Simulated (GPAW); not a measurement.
# Dielectric function and optical constants of RbBr

Wanted: where RbBr starts to absorb, how strongly, and its refractive index. The cell comes from an older database entry, whose edges can differ from later determinations, mostly by under a per cent.

Program: GPAW 26.7.0. Level of theory: DFT, PBE, plane-wave PAW (GPAW data sets), scalar-relativistic, RPA, optical limit. Results are calculated unless marked as measured.

The database entry behind the starting cell differs from later determinations by our own check (about 0.5 % short), so it need not match the best structure at ambient conditions.

## 1. Set-up

It takes space group Fm-3m (No. 225, cubic). The conventional cell has a = 6.854 Å, b = 6.854 Å, c = 6.854 Å, α = 90.00°, β = 90.00°, γ = 90.00°. Nearest to Rb lie 6 Br at 3.43 Å. Br has 6 Rb at 3.43 Å nearest. Farther neighbours and most contacts between anions are not listed.

## 2. Ground state

The self-consistent density comes first; it also tells whether there is a gap, which decides the occupations and the need for a Drude term.

This step: DFT, PBE, plane-wave PAW (GPAW data sets), scalar-relativistic, ground state (GPAW 26.7.0).

gs.py

```python
from ase import Atoms
from ase.dft.bandgap import bandgap
from gpaw import GPAW, PW, FermiDirac

atoms = Atoms(['Rb', 'Br'],
              cell=[[0.000000000000, 3.427000000000, 3.427000000000],
                    [3.427000000000, 0.000000000000, 3.427000000000],
                    [3.427000000000, 3.427000000000, 0.000000000000]],
              scaled_positions=[[0.000000000000, 0.000000000000, 0.000000000000],
                                [0.500000000000, 0.500000000000, 0.500000000000]],
              pbc=[True, True, True])
atoms.calc = GPAW(mode=PW(500), xc='PBE', kpts={'size': (6, 6, 6), 'gamma': True},
                  occupations=FermiDirac(0.05), maxiter=150, txt='gs.txt')
print('energy (eV)', atoms.get_potential_energy())
print('Fermi level (eV)', atoms.calc.get_fermi_level())
print('valence electrons', atoms.calc.get_number_of_electrons())
print('gap (eV)', bandgap(atoms.calc, output=None)[0])
print('direct gap (eV)', bandgap(atoms.calc, direct=True, output=None)[0])
atoms.calc.write('gs.gpw')
```

Run with:

```bash
OMP_NUM_THREADS=1 python gs.py
```

Numbers of over 12 decimals in the logs are rounded to 6 here.

Log:

```text
__  _  _
 | _ |_)|_||  |
 |__||  | ||/\| - 26.7.0

Versions:
  Python: 3.12.14
  ASE:    3.29.0
  Numpy:  2.5.5
  Scipy:  1.18.1
  Libxc:  7.0.0

Input parameters:
  mode=PW(ecut=500.0),
  kpts=MonkhorstPack(size=(6, 6, 6), gamma=True),
  maxiter=150,
  occupations=Occupations(name='fermi-dirac', width=0.05, fixmagmom=False),
  xc=XC(name='PBE')

Diagonalizing LCAO Hamiltonian
Converting LCAO to pw mode

                  Br

       Rb

Atoms  # Å, Bohr magnetons
|   | symbol |        x |        y |        z |    initial magnetic moments |
| 0 |     Rb | 0.000000 | 0.000000 | 0.000000 | ( 0.0000,  0.0000,  0.0000) |
| 1 |     Br | 3.427000 | 3.427000 | 3.427000 | ( 0.0000,  0.0000,  0.0000) |

Unit cell  # Å
| periodic |        x |        y |        z |  lengths |    angles |
|      yes | 0.000000 | 3.427000 | 3.427000 | 4.846510 | 60.000000 |
|      yes | 3.427000 | 0.000000 | 3.427000 | 4.846510 | 60.000000 |
|      yes | 3.427000 | 3.427000 | 0.000000 | 4.846510 | 60.000000 |

Number of symmetries: 48
Symmetry operations  # r_c * U_cc + t_c -> r_c
|    | kind |            matrix            |
|  0 |  σ   |  1, 0, 0,  1, 0,-1,  1,-1, 0 |
|  1 |  C2  |  1, 0, 0,  1,-1, 0,  1, 0,-1 |
|  2 |  E   |  1, 0, 0,  0, 1, 0,  0, 0, 1 |
|  3 |  σ   |  1, 0, 0,  0, 0, 1,  0, 1, 0 |
|  4 |  C4  |  1, 0,-1,  1, 0, 0,  1,-1, 0 |
|  5 |  S6  |  1, 0,-1,  1,-1, 0,  1, 0, 0 |
|  6 |  σ   |  1, 0,-1,  0, 1,-1,  0, 0,-1 |
|  7 |  C3  |  1, 0,-1,  0, 0,-1,  0, 1,-1 |
|  8 |  S6  |  1,-1, 0,  1, 0, 0,  1, 0,-1 |
|  9 |  C4  |  1,-1, 0,  1, 0,-1,  1, 0, 0 |
| 10 |  C3  |  1,-1, 0,  0,-1, 1,  0,-1, 0 |
| 11 |  σ   |  1,-1, 0,  0,-1, 0,  0,-1, 1 |
| 12 |  σ   |  0, 1, 0,  1, 0, 0,  0, 0, 1 |
| 13 |  C4  |  0, 1, 0,  0, 1,-1, -1, 1, 0 |
| 14 |  C3  |  0, 1, 0,  0, 0, 1,  1, 0, 0 |
| 15 |  S6  |  0, 1, 0, -1, 1, 0,  0, 1,-1 |
| 16 |  C2  |  0, 1,-1,  1, 0,-1,  0, 0,-1 |
| 17 |  σ   |  0, 1,-1,  0, 1, 0, -1, 1, 0 |
| 18 |  S4  |  0, 1,-1,  0, 0,-1,  1, 0,-1 |
| 19 |  C4  |  0, 1,-1, -1, 1, 0,  0, 1, 0 |
| 20 |  C3  |  0, 0, 1,  1, 0, 0,  0, 1, 0 |
| 21 |  σ   |  0, 0, 1,  0, 1, 0,  1, 0, 0 |
| 22 |  S6  |  0, 0, 1,  0,-1, 1, -1, 0, 1 |
| 23 |  C4  |  0, 0, 1, -1, 0, 1,  0,-1, 1 |
| 24 |  S4  |  0, 0,-1,  1, 0,-1,  0, 1,-1 |
| 25 |  C3  |  0, 0,-1,  0, 1,-1,  1, 0,-1 |
| 26 |  C2  |  0, 0,-1,  0,-1, 0, -1, 0, 0 |
| 27 |  S6  |  0, 0,-1, -1, 0, 0,  0,-1, 0 |
| 28 |  S4  |  0,-1, 1,  1,-1, 0,  0,-1, 0 |
| 29 |  C4  |  0,-1, 1,  0, 0, 1, -1, 0, 1 |
| 30 |  C2  |  0,-1, 1,  0,-1, 0,  1,-1, 0 |
| 31 |  σ   |  0,-1, 1, -1, 0, 1,  0, 0, 1 |
| 32 |  C3  |  0,-1, 0,  1,-1, 0,  0,-1, 1 |
| 33 |  S6  |  0,-1, 0,  0, 0,-1, -1, 0, 0 |
| 34 |  S4  |  0,-1, 0,  0,-1, 1,  1,-1, 0 |
| 35 |  C2  |  0,-1, 0, -1, 0, 0,  0, 0,-1 |
| 36 |  C2  | -1, 1, 0,  0, 1, 0,  0, 1,-1 |
| 37 |  S6  | -1, 1, 0,  0, 1,-1,  0, 1, 0 |
| 38 |  S4  | -1, 1, 0, -1, 0, 1, -1, 0, 0 |
| 39 |  C3  | -1, 1, 0, -1, 0, 0, -1, 0, 1 |
| 40 |  S6  | -1, 0, 1,  0, 0, 1,  0,-1, 1 |
| 41 |  C2  | -1, 0, 1,  0,-1, 1,  0, 0, 1 |
| 42 |  C3  | -1, 0, 1, -1, 1, 0, -1, 0, 0 |
| 43 |  S4  | -1, 0, 1, -1, 0, 0, -1, 1, 0 |
| 44 |  C2  | -1, 0, 0,  0, 0,-1,  0,-1, 0 |
| 45 |  i   | -1, 0, 0,  0,-1, 0,  0, 0,-1 |
| 46 |  σ   | -1, 0, 0, -1, 1, 0, -1, 0, 1 |
| 47 |  C2  | -1, 0, 0, -1, 0, 1, -1, 1, 0 |

BZ-sampling:
  Number of BZ points: 216
  Number of IBZ points: 16

  Monkhorst-Pack size: [6, 6, 6]
  Monkhorst-Pack shift: [0.083333, 0.083333, 0.083333]

K-points  # in reciprocal-cell coordinates
|     |                                coordinates |     weight |
|   0 | (  0.00000000,   0.00000000,   0.00000000) | 0.00462963 |
|   1 | (  0.16666667,   0.16666667,   0.00000000) | 0.02777778 |
|   2 | (  0.16666667,   0.16666667,   0.16666667) | 0.03703704 |
|   3 | (  0.33333333,   0.16666667,   0.16666667) | 0.05555556 |
|   4 | (  0.33333333,   0.33333333,  -0.33333333) | 0.05555556 |
|   5 | (  0.33333333,   0.33333333,   0.00000000) | 0.02777778 |
|   6 | (  0.33333333,   0.33333333,   0.16666667) | 0.11111111 |
|   7 | (  0.33333333,   0.33333333,   0.33333333) | 0.03703704 |
|   8 | (  0.50000000,   0.33333333,  -0.33333333) | 0.11111111 |
|   9 | (  0.50000000,   0.33333333,  -0.16666667) | 0.05555556 |
| ... |                                            |            |
|  15 | (  0.50000000,   0.50000000,   0.50000000) | 0.01851852 |

Plane wave coefficients: 2085
Cutoff: 500.0 eV

Spin-components: 1 (collinear spins)
Bands:           9
Projectors:      10
Spin-degeneracy: 2
Datatype:        complex128

Parallelization:
  kpt:    1
  domain: 1
  band:   1

Density:
  Valence electrons: 16.0
  Components: 1
  Grid points: [25 25 25]
  Charge: 0.0  # |e|

Potential:
  Grid points: [25 25 25]

species:
  Rb:
    name:    Rubidium
    id:
    Z:       37.0
    valence: 9
    core:    28
    charge:  0.0  # [|e|]
    compensation charges:
      type: gauss
      rc: 0.38  # [Å]
      lmax: 2
    cutoffs:
      filter: 2.43  # [Å]
      core: 1.99  # [Å]
    projectors
    | kind |    occ | energy [eV] | rcut [Å] |
    |   4s |  2.000 |     -31.879 |    1.376 |
    |   5s |  1.000 |      -2.231 |    1.376 |
    |   4p |  6.000 |     -15.966 |    1.270 |
    |    p |        |      11.245 |    1.270 |
    |    d |        |       0.000 |    1.217 |

    Using partial waves for Rb as LCAO basis

  Br:
    name:    Bromine
    id:
    Z:       35.0
    valence: 7
    core:    28
    charge:  0.0  # [|e|]
    compensation charges:
      type: gauss
      rc: 0.35  # [Å]
      lmax: 2
    cutoffs:
      filter: 1.98  # [Å]
      core: 2.38  # [Å]
    projectors
    | kind |    occ | energy [eV] | rcut [Å] |
    |   4s |  2.000 |     -20.121 |    1.111 |
    |   4p |  5.000 |      -7.861 |    1.111 |
    |    s |        |       7.091 |    1.111 |
    |    p |        |      19.351 |    1.111 |
    |    d |        |       0.000 |    1.111 |

    Using partial waves for Br as LCAO basis

Reference energy: -152005.600152  # eV

eigensolver:
  PPCG
  Converge bands: occupied
  niter=2

density mixing:
  MSR1-Mixer
  Pratt-step length: 0.05
  Maximum mixing coefficient: 0.75
  Old densities: 10
  SVD Regularization: 0.005
  Good broyden scale: 1.0
  Trust region scale: 1.0
  Backstep threshold: 4.0
  History deletion threshold: 6.0
  Fourier metric: weight=20.0, sigma=0.015

occupation numbers:
  Fermi-Dirac:
    width: 0.0500  # eV

poisson solver:
  ecut: 4000.0  # eV

xc functional:
  name: PBE with 2 nearest neighbor stencil

convergence criteria:
- Maximum [total energy] change in last 3 cyles: 0.0005 eV / valence electron
- Maximum integral of absolute [dens]ity change: 0.0001 electrons / valence electron
- Maximum integral of absolute [eigenst]ate change: 4e-08 eV^2 / valence electron
maximum number of iterations: 150

SCF iterations
|iter     |      energy | eigst |  dens |
|iter:   1||   -6.190132 | -1.03 |       |
|iter:   2||   -6.159427 | -2.98 | -1.28 |
|iter:   3||   -6.041248 | -1.82 | -1.32 |
|iter:   4||   -6.046292 | -3.35 | -1.73 |
|iter:   5||   -6.048914c| -4.20 | -2.12 |
|iter:   6||   -6.049044c| -5.49 | -2.95 |
|iter:   7||   -6.049059c| -6.37 | -3.44 |
|iter:   8||   -6.049060c| -7.59c| -4.30c|

Converged in 8 steps
SCF loop duration: 4.216 s (0.527 s/step)
Energy contributions relative to reference atoms: (reference = -152005.600152)

Energy contributions:
  Kinetic:          10.305546
  Coulomb:          -9.669399
  Zero:             -0.053958
  External:          0.000000
  Xc:               -6.631248
  Entropy:          -0.000000
  Spinorbit:         0.000000
  ----------------------------
  Free energy:      -6.049060
  Extrapolated:     -6.049060

dipole moment: (-26.243255, -26.243255, -26.243255)  # |e|*Ang

Fermi level: 1.657
Eigenvalues  # (at kpt = [0.000, 0.000, 0.000])
| band index |      eig [eV] | occ [0-2] |
|          0 |       -24.489 |     2.000 |
|          1 |       -12.251 |     2.000 |
|          2 |        -8.578 |     2.000 |
|          3 |        -8.578 |     2.000 |
|          4 |        -8.578 |     2.000 |
|          5 |        -0.082 |     2.000 |
|          6 |        -0.082 |     2.000 |
|          7 |        -0.082 |     2.000 |
|          8 |         4.285 |     0.000 |

Gap: 4.368 eV
Transition (v -> c):
  (s=0, k=0, n=7, [0.00, 0.00, 0.00]) -> (s=0, k=0, n=8, [0.00, 0.00, 0.00])
No difference between direct/indirect transitions

--- standard output ---
energy (eV) -6.049060
Fermi level (eV) 1.657149
valence electrons 16.0
gap (eV) 4.367743
direct gap (eV) 4.367743
```

Wall time 5.8 s (1 thread of Arm Neoverse V1, shared host); peak memory 0.15 GiB.

This step gave:

* energy: -6.049 eV
* Fermi energy: 1.657 eV
* gap on the k-mesh: 4.368 eV
* direct gap on the mesh: 4.368 eV
* electrons: 16

There is a gap, 4.37 eV on this mesh (points off the mesh can give less), so no carriers' term is needed.

## 3. Bands for the response

At the fixed density, many empty bands are solved on the mesh of the response, since the spectrum sums over them.

This step: DFT, PBE, plane-wave PAW (GPAW data sets), scalar-relativistic, bands at fixed density (GPAW 26.7.0).

nscf.py

```python
from ase.dft.bandgap import bandgap
from gpaw import GPAW, FermiDirac

calc = GPAW('gs.gpw').fixed_density(kpts={'size': (9, 9, 9), 'gamma': True}, nbands=72, convergence={'bands': 66},
                                    occupations=FermiDirac(0.001), txt='nscf.txt')
print('gap (eV)', bandgap(calc, output=None)[0])
print('direct gap (eV)', bandgap(calc, direct=True, output=None)[0])
print('top band over the Fermi level (eV)', min(calc.get_eigenvalues(kpt=k)[65] for k in range(len(calc.get_ibz_k_points()))) - calc.get_fermi_level())
calc.write('full.gpw', mode='all')
```

Run with:

```bash
OMP_NUM_THREADS=1 python nscf.py
```

Log:

```text
Diagonalizing LCAO Hamiltonian
Converting LCAO to pw mode
convergence criteria:
- Maximum integral of absolute [eigenst]ate change: 4e-08 eV^2 / valence electron
maximum number of iterations: 150

SCF iterations
|iter     |      energy | eigst |  dens |
|iter:   1||             | +4.09 |       |
|iter:   2||             | +2.84 |       |
|iter:   3||             | +1.68 |       |
|iter:   4||             | +0.60 |       |
|iter:   5||             | -0.12 |       |
|iter:   6||             | -0.69 |       |
|iter:   7||             | -1.21 |       |
|iter:   8||             | -1.67 |       |
|iter:   9||             | -2.17 |       |
|iter:  10||             | -2.65 |       |
|iter:  11||             | -3.14 |       |
|iter:  12||             | -3.65 |       |
|iter:  13||             | -4.18 |       |
|iter:  14||             | -4.73 |       |
|iter:  15||             | -5.33 |       |
|iter:  16||             | -5.89 |       |
|iter:  17||             | -6.43 |       |
|iter:  18||             | -6.83 |       |
|iter:  19||             | -7.24 |       |
|iter:  20||             | -7.56c|       |
SCF steps: 20
  __  _  _
 | _ |_)|_||  |
 |__||  | ||/\| - 26.7.0

Versions:
  Python: 3.12.14
  ASE:    3.29.0
  Numpy:  2.5.5
  Scipy:  1.18.1
  Libxc:  7.0.0

Input parameters:
  mode=PW(ecut=500.0),
  convergence={'bands': 66},
  gpts=array([25, 25, 25]),
  kpts=MonkhorstPack(size=(9, 9, 9), gamma=True),
  maxiter=150,
  nbands=72,
  occupations=Occupations(name='fermi-dirac', width=0.001, fixmagmom=False),
  parallel={},
  xc=XC(name='PBE')

--- standard output ---
gap (eV) 4.367743
direct gap (eV) 4.367743
top band over the Fermi level (eV) 42.228272
```

Run time: 2.8 min. Hardware: 1 thread; peak memory 0.24 GiB.

[end of part 1 of 2]

[Machine, clock and banner lines and Python warnings are left out of the logs.]

[Logs are printed without paths, hosts, clocks, repeated set-up lines and the standing remarks that a program may print on its own settings, such as how far it seeks lower states.]

[Hosts, paths, dates, database ids (printed as entryN), source tags and the programs' standing remarks are cut or masked in the printed files.]
